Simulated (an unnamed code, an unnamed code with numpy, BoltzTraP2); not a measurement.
# Carriers in GaP, part 2 of 3

Wanted: the gap, valleys, effective masses and constant-relaxation-time transport of GaP.

unnamed code; DFT LDA, scalar-relativistic, plane waves, PAW.

So far, gap (eV): step 7 (curvature at the band edges) 1.44.

### Step 8. Transport from the interpolated bands

Boltzmann transport with one relaxation time: doping only moves the chemical potential, and τ drops out of the Seebeck and Hall coefficients.

This step: DFT LDA, scalar-relativistic, plane waves, PAW (unnamed code with numpy post-processing).

Numbers from this step:

* hole density-of-states mass at 300 K: 1.25 m_e, all valleys
* electron density-of-states mass at 300 K: 1.29 m_e, all valleys; rough where light
* gap used: 1.438 eV

Rigid bands, constant relaxation time; rows that the mesh does not resolve are left out; x, y and z agree. Transport, by row, the first 40 of 48 rows:

```
T (K)  doping (cm^-3, + holes)  mu - E_VBM (eV)  S x (uV/K)  sigma/tau x (1/(Ω m s))  kappa_e/tau x (W/(m K s))  S² sigma/tau x (W/(m K² s))  R_H, B along z (cm³/C)  Lorenz number (1e-8 V²/K²)  conductivity mass (m_e)  minority/majority carriers  mean S with tau ~ 1/DOS (uV/K)
  300                 -1.00e21            1.652         -58                  7.92e19                    5.63e14                      2.67e11                -0.00496                        2.37                    0.356                    6.10e-30                           -32.8
  300                 -3.00e20            1.541      -106.2                  2.45e19                    1.63e14                      2.76e11                 -0.0176                        2.23                    0.346                    1.50e-27                           -64.8
  300                 -1.00e20            1.483      -171.2                  8.32e18                    5.35e13                      2.44e11                 -0.0533                        2.14                    0.339                    4.30e-26                          -114.6
  300                 -3.00e19            1.439      -259.2                  2.53e18                    1.58e13                      1.70e11                  -0.178                        2.08                    0.334                    7.90e-25                          -196.7
  300                 -1.00e19            1.407      -348.7                  8.49e17                    5.23e12                      1.03e11                  -0.535                        2.05                    0.332                    8.30e-24                          -284.8
  300                 -3.00e18            1.374      -450.6                  2.55e17                    1.56e12                      5.18e10                   -1.78                        2.04                    0.331                    9.70e-23                          -386.2
  300                 -1.00e18            1.345      -544.7                  8.52e16                    5.21e11                      2.53e10                   -5.35                        2.04                    0.331                    8.90e-22                          -480.2
  300                 -1.00e17            1.285      -742.9                  8.52e15                    5.21e10                       4.70e9                   -53.6                        2.04                    0.331                    8.90e-20                          -678.3
  300                  1.00e17           0.1515       747.8                  6.94e15                    3.87e10                       3.88e9                    65.5                        1.86                    0.406                    8.90e-20                           681.7
  300                  1.00e18           0.0918       549.5                  6.95e16                    3.87e11                      2.10e10                    6.54                        1.86                    0.406                    8.90e-22                           483.9
  300                  3.00e18            0.063       455.3                  2.09e17                    1.16e12                      4.33e10                    2.17                        1.85                    0.405                    9.70e-23                           390.5
  300                  1.00e19           0.0303       352.8                  7.00e17                    3.87e12                      8.71e10                   0.645                        1.84                    0.403                    8.20e-24                           291.1
  300                  3.00e19          -0.0023       261.4                  2.13e18                    1.16e13                      1.45e11                    0.21                        1.82                    0.397                    7.80e-25                           208.1
  300                  1.00e20          -0.0467       164.7                  7.25e18                    3.97e13                      1.97e11                  0.0592                        1.82                    0.389                    4.20e-26                           131.8
  300                  3.00e20          -0.1111        85.8                  2.15e19                    1.34e14                      1.58e11                  0.0184                        2.08                    0.394                    1.20e-27                              63
  300                  1.00e21          -0.2507        41.3                  6.38e19                    4.57e14                      1.09e11                 0.00507                        2.39                    0.442                    1.60e-30                            22.6
  600                 -1.00e21             1.64      -109.3                  7.92e19                    1.06e15                      9.46e11                -0.00489                        2.23                    0.356                    1.90e-15                           -67.4
  600                 -3.00e20            1.515      -182.1                  2.42e19                    3.09e14                      8.02e11                 -0.0171                        2.13                     0.35                    7.00e-14                          -125.6
  600                 -1.00e20            1.438        -264                  8.14e18                    1.02e14                      5.67e11                 -0.0519                        2.09                    0.346                    9.50e-13                          -199.4
  600                 -3.00e19            1.367      -362.3                  2.45e18                    3.04e13                      3.22e11                  -0.174                        2.07                    0.345                    1.20e-11                          -294.3
  600                 -1.00e19            1.308      -455.3                  8.19e17                    1.01e13                      1.70e11                  -0.522                        2.06                    0.344                    1.20e-10                          -386.3
  600                 -3.00e18            1.245      -558.5                  2.46e17                    3.04e12                      7.67e10                   -1.74                        2.06                    0.344                     1.30e-9                          -489.1
  600                 -1.00e18            1.188        -653                  8.20e16                    1.01e12                      3.50e10                   -5.23                        2.06                    0.344                     1.20e-8                          -583.5
  600                 -1.00e17            1.069      -851.3                  8.20e15                    1.01e11                       5.94e9                   -52.3                        2.06                    0.344                     1.20e-6                          -781.8
  600                  1.00e17           0.3633       827.5                  7.00e15                    7.19e10                       4.80e9                    57.8                        1.71                    0.402                     1.20e-6                           781.3
  600                  1.00e18           0.2441       629.1                  7.00e16                    7.19e11                      2.77e10                    5.78                        1.71                    0.402                     1.20e-8                             583
  600                  3.00e18            0.187       534.5                  2.10e17                    2.16e12                      6.00e10                    1.93                        1.71                    0.402                     1.30e-9                           488.6
  600                  1.00e19           0.1237         431                  7.01e17                    7.21e12                      1.30e11                   0.576                        1.72                    0.402                    1.20e-10                           385.8
  600                  3.00e19           0.0641       337.1                  2.10e18                    2.18e13                      2.39e11                   0.191                        1.73                    0.402                    1.20e-11                           293.5
  600                  1.00e20           -0.008         236                  6.99e18                    7.47e13                      3.89e11                  0.0562                        1.78                    0.403                    9.00e-13                           196.4
  600                  3.00e20          -0.0922         150                  2.05e19                    2.39e14                      4.62e11                   0.018                        1.94                    0.412                    5.90e-14                           114.1
  600                  1.00e21          -0.2417          80                  6.32e19                    8.42e14                      4.05e11                 0.00503                        2.22                    0.446                    9.80e-16                            48.8
  900                 -1.00e21            1.617      -150.5                  7.88e19                    1.51e15                      1.79e12                -0.00481                        2.13                    0.358                    1.90e-10                           -99.7
  900                 -3.00e20            1.474      -235.5                  2.39e19                    4.46e14                      1.33e12                 -0.0166                        2.07                    0.353                     4.10e-9                          -173.5
  900                 -1.00e20            1.372      -323.2                  8.02e18                    1.48e14                      8.37e11                 -0.0503                        2.05                    0.351                     4.50e-8                          -256.3
  900                 -3.00e19            1.273      -424.2                  2.41e18                    4.43e13                      4.34e11                  -0.168                        2.04                    0.351                     5.40e-7                          -355.3
  900                 -1.00e19            1.186      -518.1                  8.04e17                    1.48e13                      2.16e11                  -0.506                        2.04                     0.35                     5.00e-6                          -448.6
  900                 -3.00e18            1.092      -621.5                  2.41e17                    4.47e12                      9.32e10                   -1.69                        2.06                     0.35                     5.50e-5                          -551.7
  900                 -1.00e18            1.007      -715.2                  8.05e16                    1.61e12                      4.12e10                   -5.05                        2.22                     0.35                     5.00e-4                          -645.2
  900                 -1.00e17           0.8316      -834.8                  8.75e15                    1.34e12                       6.10e9                   -43.2                          17                        -                       0.046                          -747.7
```

Mean of the diagonal. Seebeck coefficient against p-type doping:

```
p-type doping (cm^-3)  300 K (μV/K)  600 K (μV/K)  900 K (μV/K)
               1.0e17           748           828           767
               1.0e18           550           629           677
               3.0e18           455           534           584
               1.0e19           353           431           480
               3.0e19           261           337           386
               1.0e20           165           236           284
               3.0e20          85.8           150           196
               1.0e21          41.3            80           114
```

Table of density of states by energy, zero at the valence-band maximum; read off at these points:

```
energy (eV)  density of states (states/eV/cell)
      -1.50                                1.22
      -1.48                                1.37
      -1.40                                1.32
      -1.30                                1.30
      -1.20                                1.17
      -1.10                                1.09
      -1.00                               0.909
      -0.90                                0.73
      -0.80                               0.649
      -0.70                               0.569
      -0.60                               0.475
      -0.50                               0.411
      -0.40                               0.365
      -0.30                               0.295
      -0.20                               0.222
      -0.10                               0.149
       0.00                               0.012
       0.10                                   0
       0.20                                   0
       0.30                                   0
       0.40                                   0
       0.50                                   0
       0.60                                   0
       0.70                                   0
       0.80                                   0
       0.90                                   0
       1.00                                   0
       1.10                                   0
       1.20                                   0
       1.30                                   0
       1.40                                   0
       1.50                               0.122
       1.60                               0.278
       1.70                               0.404
       1.80                               0.465
       1.90                               0.613
       2.00                               0.689
       2.10                               0.871
       2.20                               0.952
       2.30                                1.14
       2.40                                1.24
       2.50                                1.43
       2.60                                1.79
       2.64                                1.91
       2.70                                1.80
       2.80                                1.79
       2.90                                1.64
```

Settings: bands on 20×20×20 points, 1607 star functions (5 a point), sums on 120×120×120; no shift of the gap.

The thermal density-of-states mass of electrons, 1.3 mₑ, agrees with 1.2 mₑ from the curvature and the valley count.

### Step 9. The same bands in BoltzTraP2

BoltzTraP2 reads the same dense bands, as an independent check.

This step: DFT LDA, scalar-relativistic, plane waves, PAW; rigid bands, constant relaxation time (BoltzTraP2 26.3.1).

Run with:

```console
$ btp2 -vv -n 4 interpolate -m 5 -e -0.1 -E 0.1 boltztrap.boltztrap
$ btp2 -vv -n 4 integrate interpolation.bt2 250:800:250
```

Run time: 7 s. Hardware: 4 threads of Arm Neoverse V1, shared host; peak memory 0.49 GiB; 7.8 s of CPU time.

(Continued in part 3 of 3.)

[Launcher and loader lines and one remark on files are left out of these logs.]

[Logs are printed without paths, hosts, clocks, repeated set-up lines and the standing remarks that a program may print on its own settings, such as how far it seeks lower states.]

[Hosts, paths, dates, database ids (printed as entryN), source tags and the programs' standing remarks are cut or masked in the printed files.]
